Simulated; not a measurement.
# MgB2 (P6/mmm): phonons and vibrational spectra, part 2 of 2

Wanted: phonon frequencies of MgB2 (P6/mmm) and what follows from them.

DFT PBEsol, scalar-relativistic, plane waves, PAW.

So far. Step 3 (Relaxing to small forces for the phonons): The forces vanish by symmetry and the pressure is 0.000 GPa, within the tolerances set. The cell now holds 9.48 Å³/atom. The relaxed cell has a = 3.062, c = 3.505 Å (conventional setting).

**4. Zone-centre response**

The zone centre comes first: it holds the modes that light can see, as far as symmetry allows. No field response is asked, since the mesh shows no gap.

The input, input.yaml:

```yaml
crystal:
  lattice:
    - [3.0616305663, 0.0, 0.0]
    - [-1.5308152831, 2.6514498474, 0.0]
    - [0.0, 0.0, 3.5047392193]
  atoms:
    - { symbol: Mg, position: [0.0, 0.0, 0.0] }
    - { symbol: B, position: [0.3333333333, 0.6666666667, 0.5] }
    - { symbol: B, position: [0.6666666667, 0.3333333333, 0.5] }
kpoints:
  mp_grid: { grid: [15, 15, 12] }
hamiltonian:
  xc: pbesol
scf:
  occupations: { method: methfessel_paxton, width: 0.15 }
output:
  eigenvalues: true
phonons:
  method: dfpt
```

On the command line:

```
$ dft run input.yaml --threads 4 --pin off --max-ram 7168MiB --backend cpu --events-out ev --progress --plain --runs-dir out
```

Numbers of over 12 decimals in the logs are rounded to 6 here.

Log:

```text
zone centre: on kpoints.mp_grid the ground state, and the responses unless they are solved on pairs of k-points, stand on 448 of the mesh's 2700 k-points, reduced under 4 symmetry operations, with k and −k counted as one. Each operation leaves every solved displacement unchanged or reverses it
[...]
Crystal: 3 atoms, lattice volume = 28.451 Å³
Basis set: ecut = 420 eV, 563 PW (Γ), exchange–correlation on 48×48×48 points (8 copies of the dense FFT grid, shifted against one another)
Bands: 12, of which v1, the nominal top of the filled ones, is band 8 counted from 1 (7 counted from 0)
Symmetry: 24 space group operations
k-points: 448 of 2700 (irreducible under 4 space group operations, time reversal used)
[...]
SCF iter   1: F=—  HF=-2217.791036 eV  |F-HF|=—  |Δ(HF+E_count)|=         —  Δρ=4.12e-3  dr2=6.36e-3  ethr=1.77e-3  ⟨swp⟩=5.0  Hψ=28166  notcnv=0
[...]
SCF iter   8: F=-2217.789303 eV  HF=-2217.789303 eV  |F-HF|=0.00e0  |Δ(HF+E_count)|=  1.05e-11  S|Δr|=    0.00e0  Δρ=3.05e-8  dr2=8.53e-14  ethr=1.00e-12  ⟨swp⟩=5.0  Hψ=19891  notcnv=0
[...]
SCF 1 converged in 8 iterations: F = -2217.789303 eV  dr2 = 8.53e-14
[...]
DFPT response loops at Γ: preconditioner auto → Kerker (q_TF=auto, 2.479 Å⁻¹) (partly filled bands, converged f_vac=0.000); β = 1.00, the filter's whole step (`scf.mixing.beta` (0.50) is not read by the response loops under this deck's `scf.mixing.preconditioner`; to damp them name `kerker` or `kerker_dos`, under which they read `scf.mixing.beta`, and type it under 1.00, their step now; both keys bind the ground state too); Broyden in place of MSR1
SCF converged after 8 iterations
[...]
Free energy (F): -2217.789303 eV
[...]
Internal energy: -2217.788474 eV  (E = F + TS)
E sigma→0 (E₀):  -2217.789095 eV
Entropy (-TS):   -0.000829 eV (-0.276 meV/atom)
Fermi energy:    9.385490 eV
Step filling:    the computed levels leave a gap of 0.0000 eV = 0.0 smearing widths at the electron count; against every level under it full and every level over it empty, smearing changes F+E_penalty+E_count by -0.251 meV and its σ→0 estimate by -0.043 meV
[...]
--- Band table (eV; the first three rows and the last of 448) ---
  k-point 0: bands = [... 4 lower, -3.1324, 6.3966, 9.7931, 9.7931, 11.0244, 15.7793, 15.7793, 17.7520]
  k-point 1: bands = [... 4 lower, -3.0709, 5.9053, 9.8170, 9.8170, 11.6573, 15.7992, 15.7992, 17.7321]
  k-point 2: bands = [... 4 lower, -2.8913, 4.8806, 9.8828, 9.8828, 13.1052, 15.8546, 15.8546, 17.6791]
  k-point 447: bands = [... 4 lower, 0.7614, 4.6862, 4.9773, 5.9013, 9.7165, 14.7034, 18.1106, 20.2244]
--- Phonons (Γ-DFPT): 4 representative perturbations + reference, on 448 of 2700 k-points (Σ response iterations 12) ---
  k mesh reduced under 4 symmetry operations, with k and −k counted as one. Each operation leaves every solved displacement unchanged or reverses it
  ASR residual: 5.499e-5 → 0.000e0 eV/Å²; symmetrization residual: 1.409e-6 eV/Å²
  ASR residual per site (eV/Å²): 5.50e-5 1.06e-5 1.06e-5
  Γ frequencies (cm⁻¹): 0.00 0.00 0.00 338.68 338.68 407.85 594.67 594.67 691.59
  non-analytic LO–TO correction: not included (Born effective charges unavailable; polar crystals: no LO–TO splitting at Γ)
```

Elapsed: 11 s, on 4 threads of Arm Neoverse V2, shared host; peak memory 0.7 GiB; 42 s of CPU time.

This step gave:

* sum-rule residual before enforcement: 5.50e-5 eV/Å²
* point group: 6/mmm
* highest optical mode at the zone centre (no LO-TO term): 691.6 cm⁻¹
* lowest optical zone-centre mode: 338.7 cm⁻¹

Patterns of degenerate modes are one choice out of their space. The modes at Γ (shares of kinetic energy by element, %):

| mode | frequency (cm⁻¹) | symmetry | Mg % | B % |
| --- | --- | --- | --- | --- |
| 1 | 0.0 | acoustic | 53 | 47 |
| 2 | 0.0 | acoustic | 53 | 47 |
| 3 | 0.0 | acoustic | 53 | 47 |
| 4 | 338.7 | E1u | 47 | 53 |
| 5 | 338.7 | E1u | 47 | 53 |
| 6 | 407.9 | A2u | 47 | 53 |
| 7 | 594.7 | E2g | 0 | 100 |
| 8 | 594.7 | E2g | 0 | 100 |
| 9 | 691.6 | B1g | 0 | 100 |

Displacements in mode 4 (338.7 cm⁻¹), the largest set to 1:
```
Mg1  0.00  0.89  0.00
B2   0.00 -1.00  0.00
B3   0.00 -1.00  0.00
```

Displacements in mode 6 (407.9 cm⁻¹), the largest set to 1:
```
Mg1  0.00  0.00  0.89
B2   0.00  0.00 -1.00
B3   0.00  0.00 -1.00
```

Before it was imposed, the acoustic sum rule was missed by 5.5e-5 eV/Å². Small misses are needed for a sound result but don't prove that mesh and cutoff are converged. The lowest optical mode is real, 339 cm⁻¹.

**5. The dispersion**

Stability and thermal properties need the whole zone. Linear response on a 3×3×2 q mesh gives force constants as far as a supercell of that size would.

Edit input.yaml of step 4 so:

```diff
@@ -19 +19,9 @@
   method: dfpt
+  qmesh: [3, 3, 2]
+  temperatures: { t_max: 1000, t_step: 50 }
+  qpath:
+    path:
+      - [[0.0, 0.0, 0.0], [0.5, 0.0, 0.0], [0.33333333, 0.33333333, 0.0], [0.0, 0.0, 0.0], [0.0, 0.0, 0.5], [0.5, 0.0, 0.5], [0.33333333, 0.33333333, 0.5], [0.0, 0.0, 0.5]]
+      - [[0.5, 0.0, 0.5], [0.5, 0.0, 0.0]]
+      - [[0.33333333, 0.33333333, 0.5], [0.33333333, 0.33333333, 0.0]]
+    npoints: 10
```

Log:

```text
Warning: phonons: the dynamical matrix that this run interpolates holds no multipole term above the dipole-dipole one, and a site of this crystal is no centre of inversion, so its interpolated transverse optical and acoustic branches and sound speeds can stay off near Gamma, and the density of states and the thermodynamics with them. What a run solves at a wave vector of phonons.qpoints, Gamma apart, where the deck admits one, is free of this, and under fd what a larger phonons.supercell samples
[...]
Crystal: 3 atoms, lattice volume = 28.451 Å³
Basis set: ecut = 420 eV, 563 PW (Γ), exchange–correlation on 48×48×48 points (8 copies of the dense FFT grid, shifted against one another)
Bands: 12, of which v1, the nominal top of the filled ones, is band 8 counted from 1 (7 counted from 0)
Symmetry: 24 space group operations
k-points: 189 of 2700
[...]
SCF iter   1: F=—  HF=-2217.791027 eV  |F-HF|=—  |Δ(HF+E_count)|=         —  Δρ=4.13e-3  dr2=6.36e-3  ethr=1.77e-3  ⟨swp⟩=5.0  Hψ=11895  notcnv=0
[...]
SCF iter   7: F=-2217.789303 eV  HF=-2217.789303 eV  |F-HF|=1.18e-11  |Δ(HF+E_count)|=  2.36e-10  S|Δr|=    0.00e0  Δρ=2.20e-7  dr2=6.01e-12  ethr=1.00e-12  ⟨swp⟩=4.1  Hψ=10741  notcnv=0
[...]
SCF 1 converged in 7 iterations: F = -2217.789303 eV  dr2 = 6.01e-12
[...]
SCF iter   3: F=-2217.789303 eV  HF=-2217.789303 eV  |F-HF|=0.00e0  |Δ(HF+E_count)|=  9.09e-13  S|Δr|=    0.00e0  Δρ=4.93e-8  dr2=3.30e-13  ethr=1.00e-12  ⟨swp⟩=1.0  Hψ=5309  notcnv=0
SCF 2 converged in 3 iterations: F = -2217.789303 eV  dr2 = 3.30e-13
phonons: the bands overlap, so this run is a metal and interpolates without the dipole-dipole term. If the crystal is really an insulator or semiconductor, its LO-TO splitting is missing
NSCF: frozen V_eff on 189 k-points
[...]
DFPT response loops at q = (0, 0, 0) (fractional): preconditioner auto → Kerker (q_TF=auto, 2.479 Å⁻¹) (partly filled bands, converged f_vac=0.000); β = 1.00, the filter's whole step (`scf.mixing.beta` (0.50) is not read by the response loops under this deck's `scf.mixing.preconditioner`; to damp them name `kerker` or `kerker_dos`, under which they read `scf.mixing.beta`, and type it under 1.00, their step now; both keys bind the ground state too); Broyden in place of MSR1
[...]
SCF converged after 7 iterations
[...]
Free energy (F): -2217.789303 eV
[...]
Internal energy: -2217.788474 eV  (E = F + TS)
E sigma→0 (E₀):  -2217.789095 eV
Entropy (-TS):   -0.000829 eV (-0.276 meV/atom)
Fermi energy:    9.385490 eV
[...]
--- Band table (eV; the first three rows and the last of 189) ---
  k-point 0: bands = [... 4 lower, -3.1324, 6.3966, 9.7931, 9.7931, 11.0243, 15.7793, 15.7793, 17.7520]
  k-point 1: bands = [... 4 lower, -3.0709, 5.9053, 9.8170, 9.8170, 11.6573, 15.7992, 15.7992, 17.7321]
  k-point 2: bands = [... 4 lower, -2.8913, 4.8806, 9.8828, 9.8828, 13.1052, 15.8546, 15.8546, 17.6791]
  k-point 188: bands = [... 4 lower, 3.0265, 3.0265, 4.1183, 7.3485, 7.3485, 13.0026, 21.1331, 21.5276]
--- Phonons (Γ-DFPT): 4 representative perturbations + reference (Σ response iterations 12) ---
  ASR residual: 2.026e-4 → 0.000e0 eV/Å²; symmetrization residual: 1.400e-6 eV/Å²
  ASR residual per site (eV/Å²): 2.03e-4 2.89e-5 2.89e-5
  Γ frequencies (cm⁻¹): 0.00 0.00 0.00 338.68 338.68 407.85 594.67 594.67 691.59
--- Phonons (arbitrary-q DFPT): 6 irreducible q on the 3×3×2 mesh ---
  q = [0.0000, 0.0000, 0.0000] (star 1, of the zone-centre solve; hermiticity 2.49e-7, symmetrization 3.21e-11): -0.00 -0.00 0.00 338.68 338.68 407.85 594.67 594.67 691.59
  q = [0.0000, 0.0000, -0.5000] (star 1, 4 solved perturbations in 1274 linear systems a pass and spin channel, the states on 448 of 2700 k-point pairs; hermiticity 2.20e-8, symmetrization 1.01e-8): 229.88 229.88 237.86 237.86 310.18 388.52 596.77 596.77 637.99
  q = [0.0000, 0.3333, 0.0000] (star 6, 6 solved perturbations on 840 of 2700 k-point pairs; hermiticity 1.31e-7, symmetrization 6.09e-11): 221.41 236.49 313.48 378.55 433.73 606.95 623.62 742.33 782.56
[...]
sum rule: each row above includes the acoustic sum rule's correction from the zone centre's row sums; it moved no ω² by more than (1.51 cm⁻¹)²
  mesh force constants: q→R imaginary residual 0.00e0; ASR residual 2.026e-4 → 0.000e0 eV/Å²; symmetrization residual 1.776e-14 eV/Å²
  interpolated dispersion: 93 rows × 9 modes
  density of states and harmonic sums: on the 24×24×18 q-mesh, interpolated from the force constants of a 3×3×2 supercell (no non-analytic term)
  largest difference from the sums on the solved wave vectors: F 2.51e-2 eV, S 3.95e-5 and C_V 1.43e-5 eV/K
  zero-point energy: 0.268973 eV/cell   skipped modes (ω ≤ 0): 3   left out of the sums: 3.22e-5 of the cell's modes: C_V's classical limit lies that fraction below 3 k_B per atom; for a crystal, a wire or a layer, F and S can be off by more, and a phonons.interpolated_qmesh denser along its periods is the remedy for the sampling
```

Wall time 90 s (4 threads); peak memory 0.97 GiB; 5.8 min of CPU time.

This step gave:

- sum-rule residual before enforcement: 2.03e-4 eV/Å²
- lowest frequency on the path: 0 cm⁻¹
- highest frequency on the path or at a solved wavevector: 816.9 cm⁻¹
- mean frequency: 482.1 cm⁻¹
- Debye temperature (second moment): 968 K
- logarithmic mean frequency: 437.9 cm⁻¹
- lowest mode on the q mesh (acoustic modes at Γ apart): 221.4 cm⁻¹
- zero-point energy per atom: 89.66 meV
- heat capacity at 300 K: 16.22 J/(mol atoms K)
- vibrational entropy at 300 K: 11.73 J/(mol atoms K)

Frequencies (cm⁻¹) solved at each irreducible wavevector; negative means imaginary. Frequencies by wavevector, by row:

| q in reciprocal lattice units | star | mode 1 | mode 2 | mode 3 | mode 4 | mode 5 | mode 6 | mode 7 | mode 8 | mode 9 |
| --- | --- | --- | --- | --- | --- | --- | --- | --- | --- | --- |
| 0 0 0 | 1 | 0 | 0 | 0 | 338.7 | 338.7 | 407.9 | 594.7 | 594.7 | 691.6 |
| 0 0 -0.5 | 1 | 229.9 | 229.9 | 237.9 | 237.9 | 310.2 | 388.5 | 596.8 | 596.8 | 638 |
| 0 0.3333 0 | 6 | 221.4 | 236.5 | 313.5 | 378.6 | 433.7 | 607 | 623.6 | 742.3 | 782.6 |
| 0 0.3333 -0.5 | 6 | 255.4 | 278.5 | 283.8 | 425.4 | 434.7 | 604.5 | 616.7 | 744.7 | 811 |
| 0.3333 0.3333 0 | 2 | 273 | 298.9 | 298.9 | 429.7 | 429.7 | 647.3 | 710.5 | 710.5 | 774.4 |
| 0.3333 0.3333 -0.5 | 2 | 277.6 | 303.7 | 303.7 | 491.5 | 491.5 | 651 | 713.3 | 713.3 | 758.7 |

Interpolated from a 3×3×2 q mesh, rough between the solved points. Phonon branches along the path, in cm⁻¹:

| point | branch 1 | branch 2 | branch 3 | branch 4 | branch 5 | branch 6 | branch 7 | branch 8 | branch 9 |
| --- | --- | --- | --- | --- | --- | --- | --- | --- | --- |
| Γ | 0 | 0 | 0 | 339 | 339 | 408 | 595 | 595 | 692 |
| halfway | 172 | 204 | 281 | 383 | 390 | 506 | 665 | 709 | 742 |
| M | 257 | 267 | 337 | 421 | 489 | 529 | 740 | 761 | 775 |
| halfway | 270 | 270 | 324 | 406 | 500 | 552 | 728 | 753 | 770 |
| K | 273 | 299 | 299 | 430 | 430 | 647 | 710 | 710 | 774 |
| halfway | 192 | 225 | 295 | 375 | 433 | 534 | 647 | 731 | 760 |
| Γ | 0 | 0 | 0 | 339 | 339 | 408 | 595 | 595 | 692 |
| halfway | 124 | 124 | 206 | 311 | 311 | 405 | 596 | 596 | 665 |
| A | 230 | 230 | 238 | 238 | 310 | 388 | 597 | 597 | 638 |
| halfway | 248 | 256 | 284 | 364 | 413 | 511 | 629 | 716 | 768 |
| L | 263 | 282 | 312 | 489 | 494 | 538 | 752 | 767 | 787 |
| halfway | 279 | 280 | 311 | 480 | 526 | 552 | 742 | 760 | 761 |
| H | 278 | 304 | 304 | 492 | 492 | 651 | 713 | 713 | 759 |
| halfway | 257 | 262 | 283 | 416 | 419 | 540 | 619 | 738 | 786 |
| A | 230 | 230 | 238 | 238 | 310 | 388 | 597 | 597 | 638 |
| jump to L | 263 | 282 | 312 | 489 | 494 | 538 | 752 | 767 | 787 |
| halfway | 260 | 274 | 321 | 459 | 492 | 534 | 754 | 756 | 781 |
| M | 257 | 267 | 337 | 421 | 489 | 529 | 740 | 761 | 775 |
| jump to H | 278 | 304 | 304 | 492 | 492 | 651 | 713 | 713 | 759 |
| halfway | 276 | 301 | 301 | 462 | 462 | 649 | 712 | 712 | 766 |
| K | 273 | 299 | 299 | 430 | 430 | 647 | 710 | 710 | 774 |

The phonon branches as a text plot (rows in cm⁻¹):

```
    800 |     **                      ****      **    ***
    766 |    ************               ********* *   ***********
    732 |   ** ***** *  **           ****  ** *  *        **
    698 |****       **   ******     **       **   **        *****
    664 |  ** *     * *  **    **   *        * *   **       *****
    630 | *  *     * *  *  *     *******      * ******
    596 |*            **    *******    *    *  *     *
    562 |    ***  *                   * *  *    *
    528 |       **    * *                **** ****    ******
    494 |   *  ** *    *                ******        *******
    460 |     *    * *   *           *        *** *     **   ***
    425 |    * ***  *   * *           **         * *      **    *
    391 |******   ** ** ***************           ****
    357 |***           *  **                      * *
    323 |*    ****** ***    ****  ** *  ***** *    * *******
    289 |   **     **** *       **  ****************  ***   *****
    255 |     ****** *** *      ** * ******      ***********
    221 |  * *         ** *    * ****               **
    187 |   **          **      *
    153 | **             ***
    119 |  *              **  **
     85 |**                *  *
     51 |*                   *
     17 |                   **
         Γ      M   K       Γ     A      L   H       A|L  M|H   K
```

Tetrahedra on a 24×24×18 mesh, mean over bins of 10 cm-1. Interpolated from a 3×3×2 q mesh, rough between the solved points. Table of phonon density of states by wavenumber; read off at these points:

| wavenumber (cm⁻¹) | phonon density of states (1/cm⁻¹/cell) |
| --- | --- |
| 5 | 0 |
| 25 | 3.0e-5 |
| 45 | 1.5e-4 |
| 75 | 4.6e-4 |
| 95 | 7.9e-4 |
| 115 | 0.00122 |
| 135 | 0.00181 |
| 155 | 0.00259 |
| 185 | 0.00441 |
| 205 | 0.00648 |
| 225 | 0.0107 |
| 245 | 0.0192 |
| 265 | 0.0387 |
| 275 | 0.0443 |
| 285 | 0.0271 |
| 305 | 0.0274 |
| 315 | 0.0227 |
| 335 | 0.0052 |
| 355 | 0.00427 |
| 375 | 0.0105 |
| 395 | 0.0160 |
| 405 | 0.0197 |
| 425 | 0.0131 |
| 445 | 0.0112 |
| 465 | 0.0106 |
| 485 | 0.00935 |
| 505 | 0.00911 |
| 535 | 0.0115 |
| 555 | 0.00967 |
| 575 | 0.00919 |
| 595 | 0.0102 |
| 615 | 0.0109 |
| 635 | 0.0144 |
| 665 | 0.0109 |
| 685 | 0.0111 |
| 705 | 0.0113 |
| 725 | 0.0131 |
| 745 | 0.0163 |
| 755 | 0.0360 |
| 775 | 0.0175 |
| 795 | 0.0149 |
| 815 | 0.00262 |

The partial phonon density of states has structure finer than the step of the table below, so its rows give means over 25 cm⁻¹, whole bins alone (the curve runs from -10 to 852 cm⁻¹). Peaks (cm⁻¹: height): B 402.1: 0.0143, 532.2: 0.0128, 760.0: 0.0353; Mg 272.0: 0.0385.

Phonopy on the run's constants, 21x21x17 mesh, Gaussian sigma 6.2 cm-1. Interpolated from a 3×3×2 q mesh, rough between the solved points. The partial phonon density of states by wavenumber; means over each step; values in 1/cm⁻¹/cell:

| wavenumber (cm⁻¹) | B | Mg |
| --- | --- | --- |
| 25 | 2.0e-5 | 2.2e-5 |
| 50 | 9.9e-5 | 1.2e-4 |
| 75 | 2.3e-4 | 2.8e-4 |
| 100 | 3.8e-4 | 4.8e-4 |
| 125 | 6.5e-4 | 9.2e-4 |
| 150 | 9.3e-4 | 0.00150 |
| 175 | 0.00126 | 0.00246 |
| 200 | 0.00165 | 0.00433 |
| 225 | 0.00195 | 0.00924 |
| 250 | 0.00211 | 0.0229 |
| 275 | 0.00197 | 0.0345 |
| 300 | 0.00220 | 0.0215 |
| 325 | 0.00242 | 0.0101 |
| 350 | 0.00336 | 0.00134 |
| 375 | 0.00867 | 0.00244 |
| 400 | 0.0140 | 0.00337 |
| 425 | 0.0119 | 0.00184 |
| 450 | 0.0104 | 9.8e-4 |
| 475 | 0.00909 | 4.8e-4 |
| 500 | 0.00974 | 1.9e-4 |
| 525 | 0.0104 | 1.2e-4 |
| 550 | 0.00990 | 9.8e-5 |
| 575 | 0.00874 | 6.4e-5 |
| 600 | 0.0100 | 5.1e-5 |
| 625 | 0.0121 | 4.5e-5 |
| 650 | 0.0124 | 4.1e-5 |
| 675 | 0.0108 | 4.6e-5 |
| 700 | 0.0106 | 6.0e-5 |
| 725 | 0.0129 | 6.4e-5 |
| 750 | 0.0247 | 1.3e-4 |
| 775 | 0.0213 | 1.0e-4 |
| 800 | 0.0118 | 3.6e-5 |
| 825 | 0.00129 | 4.3e-6 |

Harmonic thermodynamic functions per atom, from the density of states. Interpolated from a 3×3×2 q mesh, rough between the solved points. Thermodynamic functions, by row:

| T (K) | F_vib (meV/atom) | S (J/mol-atom/K) | C_V (J/mol-atom/K) |
| --- | --- | --- | --- |
| 0 | 89.66 | 0 | 0 |
| 50 | 89.64 | 0.117 | 0.445 |
| 100 | 89.35 | 1.268 | 3.612 |
| 200 | 85.65 | 6.168 | 11.12 |
| 300 | 76.36 | 11.73 | 16.22 |
| 400 | 61.5 | 16.84 | 19.2 |
| 500 | 41.67 | 21.34 | 20.96 |
| 600 | 17.48 | 25.26 | 22.04 |
| 700 | -10.53 | 28.71 | 22.75 |
| 800 | -41.91 | 31.79 | 23.23 |
| 900 | -76.31 | 34.54 | 23.57 |
| 1000 | -113.4 | 37.04 | 23.82 |

Harmonic mean-square displacement, third of the trace. Interpolated from a 3×3×2 q mesh, rough between the solved points. Mean square displacements, by row:

| T (K) | Mg1 U_eq (Å²) | B2 U_eq (Å²) | B3 U_eq (Å²) |
| --- | --- | --- | --- |
| 0 | 0.00262 | 0.00303 | 0.00303 |
| 100 | 0.00285 | 0.00316 | 0.00316 |
| 300 | 0.00507 | 0.00428 | 0.00428 |
| 600 | 0.00933 | 0.00695 | 0.00695 |

Symmetry leaves 6 wavevectors to solve. The lowest mode among them, the acoustic zeros apart, lies at q = (0, 0.333, 0) and is real, 221 cm⁻¹.

**6. Outcome**

| Quantity | Value |
| --- | --- |
| space group after relaxation (within 0.01 Å) | P6/mmm |
| volume per atom | 9.48 Å³ |
| electronic character | no gap on this mesh |
| highest optical mode at the zone centre (no LO-TO term) | 692 cm⁻¹ |
| lowest optical zone-centre mode | 339 cm⁻¹ |
| lowest mode on the q mesh (acoustic modes at Γ apart) | 221 cm⁻¹ |
| highest frequency on the path or at a solved wavevector | 817 cm⁻¹ |
| zero-point energy per atom | 89.7 meV |
| heat capacity at 300 K | 16.2 J/(mol atoms K) |
| vibrational entropy at 300 K | 11.7 J/(mol atoms K) |
| Debye temperature (second moment) | 968 K |
| imaginary modes on the 3×3×2 q mesh | none |

What this shows: The structure is a minimum as far as tested: no mode is imaginary at the 6 irreducible wavevectors of the 3×3×2 mesh, and the softest away from the acoustic zeros lies at 221 cm⁻¹. The optical modes at Γ span 339 to 692 cm⁻¹. The highest mode in this list at Γ, 691.6 cm⁻¹, is mostly motion of B (100 % of the kinetic energy). The q mesh stands for a supercell only 7.0 Å across, so branches between the solved wavevectors are rough. With no gap, or one that is small against the smearing, the frequencies hang on the k mesh and the smearing, most of all near Kohn anomalies. A phonon run warned that its eigensolver left some bands unconverged in a pass. These are harmonic frequencies at zero temperature: anharmonic shifts, linewidths and thermal expansion are left out.

Comparison with the measured values:

| quantity | measured | PBEsol, PAW |
| --- | --- | --- |
| lattice constant a (Å) | 3.085 | 3.062 (-0.8 %) |
| lattice constant c (Å) | 3.522 | 3.505 (-0.5 %) |
| Raman mode, E2g in-plane boron … (cm⁻¹) | 605 | 595 (-1.7 %) |

Measured values from arxiv:1208.1684 (2012) and arxiv:cond-mat/0106356 (2001).

**Verdict.** The lattice constant a is off by -0.8 %: fair agreement. The lattice constant c is off by -0.5 %: good agreement. The Raman mode is off by -1.7 %: good agreement. The grades are ours: good and fair within 0.7 and 1.5 % for the lattice constant a, 0.8 and 2 % for the lattice constant c and 3 and 7 % for the Raman mode. Zero-point motion and thermal expansion (measured at up to 300 K) are not in the computed lattice constants and Raman mode. Limits of convergence are named above.

[Logs are printed without paths, hosts, clocks, repeated set-up lines and the standing remarks that a program may print on its own settings, such as how far it seeks lower states.]

[Hosts, paths, dates, database ids (printed as entryN), source tags and the programs' standing remarks are cut or masked in the printed files.]
